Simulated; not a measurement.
# SrAl2S4 (Cccm): Ba_Sr, q = −1, part 2 of 3

Wanted: the geometry of Ba_Sr at charge −1 in SrAl2S4 (Cccm), and the states that it brings. We take a cell of 56 host atoms with 1 Sr taken out and 1 Ba put in.

Plane-wave PAW DFT, PBEsol and LDA; relaxation and single points of a defect supercell at fixed charge in a uniform background.

So far: Starting point; Geometry, PBEsol.

## (3) Single point on the relaxed structure

Level of this step: plane-wave PAW DFT, PBEsol; single point of a charged defect supercell on the structure relaxed with PBEsol.

This run also reports how far each state near the gap is spread, and the spin density at the nuclei.

qm1_M1.point/input.yaml

```yaml
crystal:
  checkpoint: "../qm1_M1.relax.run"
  host: checkpoint
total_charge: -1
basis:
  ecutwfc: 420
  xc_grid: 2
hamiltonian:
  xc: pbesol
kpoints:
  mp_grid: { grid: [1, 1, 1] }
magnetization:
  spin_polarized: true
  initial_magnetization: 1
  spin_locking: { lock_magnetization: hard }
scf:
  occupations: { method: fixed }
  max_iter: 60
output:
  forces: true
  eigenvalues: true
  charged_corrections:
    epsilon: [5.15, 4.65, 4.64]
    static_epsilon: [9.32, 8.46, 7.92]
    defect_position: [0.875, 0.375, 0.125]
  eigenstates: { localisation: true }
  populations: true
  efg: {}
  band_densities: [{ bands: [v1, v1] }, { bands: [c1, c1] }]
  write_density: true
  write_potential: true
  volumetric_format: npy
checkpoint:
  read: "../qm1_M1.relax.run"
  write: "../qm1_M1.point.run"
  compress: false
  write_wavefunctions: false
  write_every: 100000
```

Started as:

```sh
> dft run input.yaml --threads 4 --pin off --max-ram 6594MiB --backend cpu --events-out ev --progress --plain --runs-dir out
```

Numbers of over 12 decimals in the logs are rounded to 6 here.

Output:

```text
[...]
crystal.checkpoint: the structure is that of <dir>, a `relax` run, at its step 5: its result, under pbesol at a charge of -1 e; 56 atoms read, 0 with a starting moment; crystal.structure_sha256 for this input is
Sr, Ba: output.efg is read without spin–orbit coupling, which moves field gradients at and beside such atoms by some per cent and up to a factor of two; PAW files take it under magnetization.noncollinear and magnetization.spin_orbit
[...]
Crystal: 56 atoms, lattice volume = 1277.713 Å³
Basis set: ecut = 420 eV, 24919 PW (Γ), exchange–correlation on 200×162×160 points (8 copies of the dense FFT grid, shifted against one another)
Bands: 217, of which v1, the nominal top of the filled ones, is band 161 counted from 1 (160 counted from 0)
Symmetry: 1 space group operations
[...]
k-points: 1
[...]
Stability of the state it starts from, as read at its close in the collinear treatment: not read negative (Ritz values of 1 − χ₀K, real part plus size of imaginary part, from 0.89 to 1.2, by its mixing steps under no symmetry); [...]
Starting moments: Σ|m| = 1 μB on 56 of 56 sites; this step starts from the density that it was given
[...]
SCF iter   1: F=—  HF=-67091.827423 eV  |F-HF|=—  |Δ(HF+E_count)|=         —  Δρ=4.52e-7 (↑4.52e-7 ↓2.63e-7)  dr2=3.11e-8  dr2_m=2.30e-10  M=1.000 μB ∫|m|=1.143 μB  β_m=0.30  ethr=3.05e-11  ⟨swp⟩=4.5  Hψ=1041  notcnv=0
[...]
SCF iter   2: F=-67091.827423 eV  HF=-67091.827423 eV  |F-HF|=2.53e-9  |Δ(HF+E_count)|=   1.83e-9  Δρ=3.72e-7 (↑3.72e-7 ↓2.01e-7)  dr2=1.87e-8  dr2_m=1.60e-10  M=1.000 μB ∫|m|=1.143 μB  ethr=9.69e-12  ⟨swp⟩=7.5  Hψ=2077  notcnv=0
SCF 1 converged in 2 iterations: F = -67091.827423 eV  dr2 = 1.87e-8
[...]
SCF converged after 2 iterations
[...]
Magnetization: 1.0000 μB (161.0000 up, 160.0000 down)
Absolute magnetization: 1.1459 μB (∫|ρ↑−ρ↓|, with the PAW one-centre terms)
[...]
Per-site moments (μB) at R_I (Å): [(0.019549, 1.266239), (0.024955, 1.265750), (0.030537, 1.301360), [... 53 left out ...]
Free energy (F): -67091.827423 eV
[...]
Internal energy: -67091.827423 eV  (E = F + TS)
E sigma→0 (E₀):  -67091.827423 eV
Fermi energy:    8.143235 (↑ 8.143235, ↓ 4.462953) eV
[...]
--- Forces (eV/Å), atoms counted from 1 ---
  atom   1  Sr     0.00021018     0.00029705    -0.00130571
  atom   2  Sr    -0.00020375    -0.00037619     0.00244649
  atom   3  Ba     0.00052657     0.00074422    -0.00083894
  [... 17 atoms left out ...]
  atom  21  Al     0.00034303    -0.00119942     0.00320323
  [... 5 atoms left out ...]
  atom  27  S      0.00037713    -0.00059954    -0.00106558
  [... 3 atoms left out ...]
  atom  31  S     -0.00171414    -0.00000768     0.00118607
  [... 3 atoms left out ...]
  atom  35  S      0.00022591    -0.00010505     0.00063035
  [... 2 atoms left out ...]
  atom  38  S      0.00067689     0.00155881    -0.00065273
  [... 4 atoms left out ...]
  atom  43  S     -0.00050206     0.00052196    -0.00062461
  atom  44  S      0.00039953    -0.00144222     0.00039173
  atom  45  S     -0.00137659    -0.00027997    -0.00019003
  [... 1 atom left out ...]
  atom  47  S      0.00034566    -0.00352542     0.00067416
  [... 9 atoms left out ...]
  max |Σ_I F_I| component: 2.24e-6 eV/Å
--- PAW observables at the nuclei: V_zz in 10²¹ V/m², potentials from the cell's mean, atoms counted from 1 ---
  [... 4 lines on atoms farther from the defect left out ...]
  atom   3  Ba V_zz =    +6.131785   η = 0.2055   by run symmetry: allowed
            electrostatic potential = -9620.256328 V   contact ρ = 2062634.649887 e/Å³   contact ρ_s (e/Å³): all electrons -0.059134, valence -0.058539
  [... 34 lines on atoms farther from the defect left out ...]
  atom  21  Al V_zz =    -1.257584   η = 0.4119   by run symmetry: allowed
[...]
atom  27  S  V_zz =    -5.594128   η = 0.5760   by run symmetry: allowed
[...]
atom  31  S  V_zz =    -5.594843   η = 0.5782   by run symmetry: allowed
[...]
atom  35  S  V_zz =    -5.595375   η = 0.5790   by run symmetry: allowed
[...]
atom  38  S  V_zz =    -5.595656   η = 0.5771   by run symmetry: allowed
[...]
atom  43  S  V_zz =    -5.575718   η = 0.5252   by run symmetry: allowed
[...]
atom  44  S  V_zz =    -5.573258   η = 0.5243   by run symmetry: allowed
[...]
atom  45  S  V_zz =    -5.576511   η = 0.5229   by run symmetry: allowed
[...]
atom  47  S  V_zz =    -5.572950   η = 0.5258   by run symmetry: allowed
[...]
F Makov-Payne    = n/a  (the rows are of the electrons' constant alone; dft place-levels tells what screens the charge)
[...]
--- Band table (eV) ---
[...]
--- Löwdin populations: 56 sites ---
  site symbol       q [e]    m [muB]
     0     Sr      8.3317     0.0219
     1     Sr      8.3423     0.0319
     2     Ba      8.2988     0.0454
  [... 17 atoms left out ...]
    20     Al      2.4629     0.0061
  [... 5 atoms left out ...]
    26      S      6.5748    -0.0021
  [... 3 atoms left out ...]
    30      S      6.5747    -0.0021
  [... 3 atoms left out ...]
    34      S      6.5748    -0.0021
  [... 2 atoms left out ...]
    37      S      6.5748    -0.0021
  [... 4 atoms left out ...]
    42      S      6.5712    -0.0017
    43      S      6.5712    -0.0017
    44      S      6.5711    -0.0017
  [... 1 atom left out ...]
    46      S      6.5711    -0.0017
  [... 9 atoms left out ...]
  spilling = 0.014769 (of n_electrons = 321.000000)
--- Band densities, each state counted as filled ---
  window                                       electrons  max residual (eV)  cut levels
  bands: [v1, v1]                    1.000000 + 1.000000             1.6e-5           0
  bands: [c1, c1]                    1.000000 + 1.000000             1.6e-4           0
```

Elapsed: 16 s, on 4 threads of Arm Neoverse V2, shared host; peak memory 2 GiB.

States next to the filling edge at the first k-point, on the run's own zero (eigenstates.tsv). The participation number counts the atoms that a state is spread over, of 56; bands count from 0.

```csv
spin,band,energy (eV),occupation,participation,largest share on,share
down,154,4.219,1.00,41.8,S51,0.03
down,155,4.350,1.00,37.6,S41,0.03
down,156,4.394,1.00,37.5,S52,0.03
down,157,4.434,1.00,37.3,S51,0.03
down,158,4.441,1.00,37.5,S25,0.03
down,159,4.463,1.00,37.2,S36,0.03
down,160,8.294,0.00,40.8,Sr6,0.05
down,161,8.423,0.00,48.1,Sr5,0.04
down,162,8.437,0.00,49.9,Ba3,0.04
down,163,8.685,0.00,45.9,Sr7,0.03
down,164,8.694,0.00,45.8,Sr2,0.03
up,155,4.343,1.00,37.6,S41,0.03
up,156,4.392,1.00,37.4,S54,0.03
up,157,4.431,1.00,37.3,S51,0.03
up,158,4.437,1.00,37.5,S25,0.03
up,159,4.458,1.00,37.2,S36,0.03
up,160,8.143,1.00,37.7,Ba3,0.07
up,161,8.332,0.00,45.2,Ba3,0.05
up,162,8.348,0.00,48.6,Sr5,0.04
up,163,8.671,0.00,45.7,Sr7,0.03
up,164,8.678,0.00,45.5,Sr2,0.03
up,165,8.810,0.00,44.3,Sr1,0.04
```

Under PBEsol at the zone centre alone, the highest filled state is spin up, spread over 38 of 56 atoms, and the lowest empty one, 0.15 eV above it, is spin down, spread over 41 of 56 atoms.

Valence electrons by atom (Löwdin), nearest atoms first, with the excess over far atoms of the same element, which can also hold differences between inequivalent host sites (the log counts sites from 0):

```csv
atom,distance from the centre (Å),electrons,excess
Ba3,0.01,8.299,-
S38,3.15,6.575,0.004
S31,3.15,6.575,0.004
S35,3.16,6.575,0.004
S27,3.16,6.575,0.004
S43,3.17,6.571,0.001
S45,3.17,6.571,0.001
S44,3.18,6.571,0.001
```

The atoms' spheres hold 0.17 of the 1 μB, none over 0.04 μB.

Isotropic hyperfine couplings from the contact spin densities (Fermi contact term with core polarisation, no dipolar part), the largest:

```csv
atom,isotope,distance from the centre (Å),contact spin density (e/Å³),A (MHz)
Ba3,137Ba,0.01,-0.0591,-4.4
Al24,27Al,7.00,0.0165,2.9
Al17,27Al,7.01,0.0165,2.9
Al14,27Al,7.00,0.0165,2.8
Al10,27Al,7.00,0.0162,2.8
Sr8,87Sr,7.92,-0.0634,1.8
Sr5,87Sr,7.92,-0.0608,1.8
Sr6,87Sr,5.24,-0.0587,1.7
Sr7,87Sr,5.24,-0.0586,1.7
S52,33S,6.73,0.0286,1.5
```

Spin density in the ac plane at fractional y = 0.375, through the centre, with atoms of Ba and Sr and Al and S within 0.45 Å of it.

Ten even steps from '0' (-0.86 × 1e-3 e/Å³) to '9' (4.11 × 1e-3 e/Å³), each cell a mean:
```
22100013555321234555544310011233332211233
33210011234332123555433320000122222111233
33221000001222111343322210000011211100233
33221112221111110000111111111111111100123
12221112344322222100011111111111111110000
00111112344444333210012211111122211222221
42111112234555444321112221111111111233344
55421111223455554432111221122222110056545
55642111122345555443211111234443453126754
34442122211234555544321111135655568501333
22332134532122345555432111124665445520111
11111024654212245555443211112444433321222
22100013454321124555443310001223322211222
22210000233322113444433210000112221111122
22221010011222111233222210010011111100122
22221113322111110000111111111111111100122
11221112444332222100011111111222111110001
00111112345544333310112211111122211222111
32111112234555544431112221111111100134433
55321111234556655432112221222322200147765
66542111122345666543211111235555664335986
55543122211234566654321111136776799422355
23332135542123456655432111124666667510012
11121024664212345665543211113455444320121
```
Columns run along a (14.7 Å), rows up along c (11.9 Å). Atoms in or near the plane, at fractional coordinates: Ba at (0.87, 0.12), Sr at (0.87, 0.62), Al at (0.62, 0.12), Al at (0.62, 0.62), Al at (0.13, 0.13), Al at (0.13, 0.63), S at (0.16, 0.42), S at (0.16, 0.92), S at (0.92, 0.33), S at (0.92, 0.83), S at (0.41, 0.33), S at (0.42, 0.83).

Electrostatic potential energy in the ac plane at fractional y = 0.375, through the centre, with atoms of Ba and Sr and Al and S within 0.45 Å of it. With pseudopotentials it is smooth inside the atoms' cores, unlike the true potential.

Ten even steps from '0' (-33 eV) to '9' (10 eV), each cell a mean:
```
99851025899999999999999842368999999998888
99972001589999988899999850015899999988999
99998310379999963358999985113799999864579
99999975689999972002799999755799999851026
69999999999999996200389999999999999984001
58889999999999999753478899999998888898532
77656789999999999998877667899998654578987
98545568999999999999986455689998610015899
98756755799999999999997567657998730000479
99875665689999999999998756655899873000058
89987655679999999999999875545789998520157
89865677789999999999999877777889999876678
99840026899999999999999742368999999998888
99971002699999988899999851026899999988899
99997311489999963358999996224799999853368
89999876689999972003799999877899999961004
58999999999999996200489999999999999985100
57888999999999999753478899999998778898642
87656789999999999998877678999987533468988
98645557999999999999986455689997410014799
99756765799999999999997567558998620000378
99875565589999999999998656656899862000148
89987655579999999999999875545799987410137
89875677789999999999999877777899999875567
```
Columns run along a (14.7 Å; values clipped at the 3rd and 97th percentile), rows up along c (11.9 Å). Atoms in or near the plane, at fractional coordinates: Ba at (0.87, 0.12), Sr at (0.87, 0.62), Al at (0.62, 0.12), Al at (0.62, 0.62), Al at (0.13, 0.13), Al at (0.13, 0.63), S at (0.16, 0.42), S at (0.16, 0.92), S at (0.92, 0.33), S at (0.92, 0.83), S at (0.41, 0.33), S at (0.42, 0.83).

Valence density in the ac plane at fractional y = 0.375, through the centre, with atoms of Ba and Sr and Al and S within 0.45 Å of it. It is the smooth field of the valence electrons, not physical close to the nuclei.

Ten even steps from '0' (0.0 e/Å³) to '9' (2.6 e/Å³), each cell a mean:
```
00124442100000000000000134321000000000000
00013333210000011100000124432100000011000
00001344320000123331000012343200000123210
10000122210000013443200000123210000124432
21000000000000002334310000001100000013344
32100000000000000123321000000000000001234
22100000000000000001121100000000123210011
01100000000000000000001000000000159962000
00000000000000000000000000000000049888300
00000000000000000000000000000000014889720
00111100000000000000000111000000000257520
00123321000000000000000122210000000001110
00134432100000000000000134321000000000000
00024333200000011100000124432100000111100
00001344310000123321000012343100000123321
10000122210000023443100000122100000124443
31000000000000002334310000000000000012334
32100000000000000123321000000000000001233
22100000000000000001221100000000233210011
01100000000000000000011000000000245442100
00000000000000000000000000000000134224310
00000000000000000000000000000000014423420
00011110000000000000000011000000001245431
00123321000000000000000122210000000012211
```
Columns run along a (14.7 Å), rows up along c (11.9 Å). Atoms in or near the plane, at fractional coordinates: Ba at (0.87, 0.12), Sr at (0.87, 0.62), Al at (0.62, 0.12), Al at (0.62, 0.62), Al at (0.13, 0.13), Al at (0.13, 0.63), S at (0.16, 0.42), S at (0.16, 0.92), S at (0.92, 0.33), S at (0.92, 0.83), S at (0.41, 0.33), S at (0.42, 0.83).

## (4) Single point, LDA

LDA on the same structure is run to see how far the result rests on the functional, though not on the errors that semilocal functionals share.

qm1_M1.lda/input.yaml

```yaml
crystal:
  checkpoint: "../qm1_M1.relax.run"
  host: checkpoint
total_charge: -1
basis:
  ecutwfc: 420
  xc_grid: 2
hamiltonian:
  xc: lda
kpoints:
  mp_grid: { grid: [1, 1, 1] }
magnetization:
  spin_polarized: true
  initial_magnetization: 1
  spin_locking: { lock_magnetization: hard }
scf:
  occupations: { method: fermi_dirac, width: 0.01 }
  max_iter: 60
output:
  forces: true
  eigenvalues: true
  charged_corrections:
    epsilon: [5.15, 4.65, 4.64]
    static_epsilon: [9.32, 8.46, 7.92]
    defect_position: [0.875, 0.375, 0.125]
checkpoint:
  write: "../qm1_M1.lda.run"
  compress: false
  write_wavefunctions: false
  write_every: 100000
```

Output:

```text
[...]
Crystal: 56 atoms, lattice volume = 1277.713 Å³
Basis set: ecut = 420 eV, 24919 PW (Γ), exchange–correlation on 200×162×160 points (8 copies of the dense FFT grid, shifted against one another)
Bands: 217, of which v1, the nominal top of the filled ones, is band 161 counted from 1 (160 counted from 0)
Symmetry: 1 space group operations
[...]
k-points: 1
[...]
Starting moments: Σ|m| = 1 μB on 56 of 56 sites
[...]
SCF iter   1: F=—  HF=-66009.180169 eV  |F-HF|=—  |Δ(HF+E_count)|=         —  Δρ=1.80e-2 (↑1.80e-2 ↓1.80e-2)  dr2=3.09e1  dr2_m=1.73e-2  M=1.000 μB ∫|m|=1.004 μB  β_m=0.30  ethr=3.10e-3  ⟨swp⟩=10.0  Hψ=2552  notcnv=0  defer=34
[...]
--- Forces (eV/Å), atoms counted from 1 ---
  atom   1  Sr     0.00026926     0.00027047    -0.00244259
  atom   2  Sr    -0.00021350    -0.00036242     0.00237075
  atom   3  Ba     0.00057702     0.00069651    -0.00081853
  [... 17 atoms left out ...]
  atom  21  Al    -0.00281525    -0.00635673     0.00796363
  [... 5 atoms left out ...]
  atom  27  S      0.03297986    -0.14157645    -0.00562097
  [... 3 atoms left out ...]
  atom  31  S     -0.03432372     0.14099390    -0.00342374
  [... 3 atoms left out ...]
  atom  35  S     -0.03236258    -0.14103655     0.00520920
  [... 2 atoms left out ...]
  atom  38  S      0.03330411     0.14248203     0.00392828
  [... 4 atoms left out ...]
  atom  43  S      0.00868930     0.00600026     0.13710242
  atom  44  S     -0.00887660    -0.00681945     0.13813482
  atom  45  S     -0.01063388     0.00503570    -0.13793476
  [... 1 atom left out ...]
  atom  47  S      0.00952649    -0.00897005    -0.13705923
  [... 9 atoms left out ...]
  max |Σ_I F_I| component: 2.34e-6 eV/Å
[...]
--- Band table (eV) ---
[...]
[key lines of the parts left out:]
SCF converged after 11 iterations
Magnetization: 1.0000 μB (161.0000 up, 160.0000 down)
Free energy (F): -65996.706296 eV
Fermi energy:    7.984985 (↑ 8.016851, ↓ 6.174796) eV
```

Wall time 20 s (4 threads); peak memory 1.9 GiB; 77 s of CPU time.

Under LDA at the zone centre alone the largest force component on this structure is 0.14 eV/Å, so it isn't at rest in these settings. Filled and empty levels lie 0.08 eV apart, against 0.15 eV under PBEsol at the same k-points.

The atoms' spheres hold 0.20 of the 1 μB, none over 0.03 μB.

[end of part 2 of 3]

[Logs are printed without paths, hosts, clocks, repeated set-up lines and the standing remarks that a program may print on its own settings, such as how far it seeks lower states.]

[Hosts, paths, dates, database ids (printed as entryN), source tags and the programs' standing remarks are cut or masked in the printed files.]

[A defect's name tells the site on which it was built; relaxed atoms can leave that site.]

[For some hosts the program warned that the k-mesh of the response run may be too coarse for force constants and the static dielectric constant; such warnings are not shown here.]
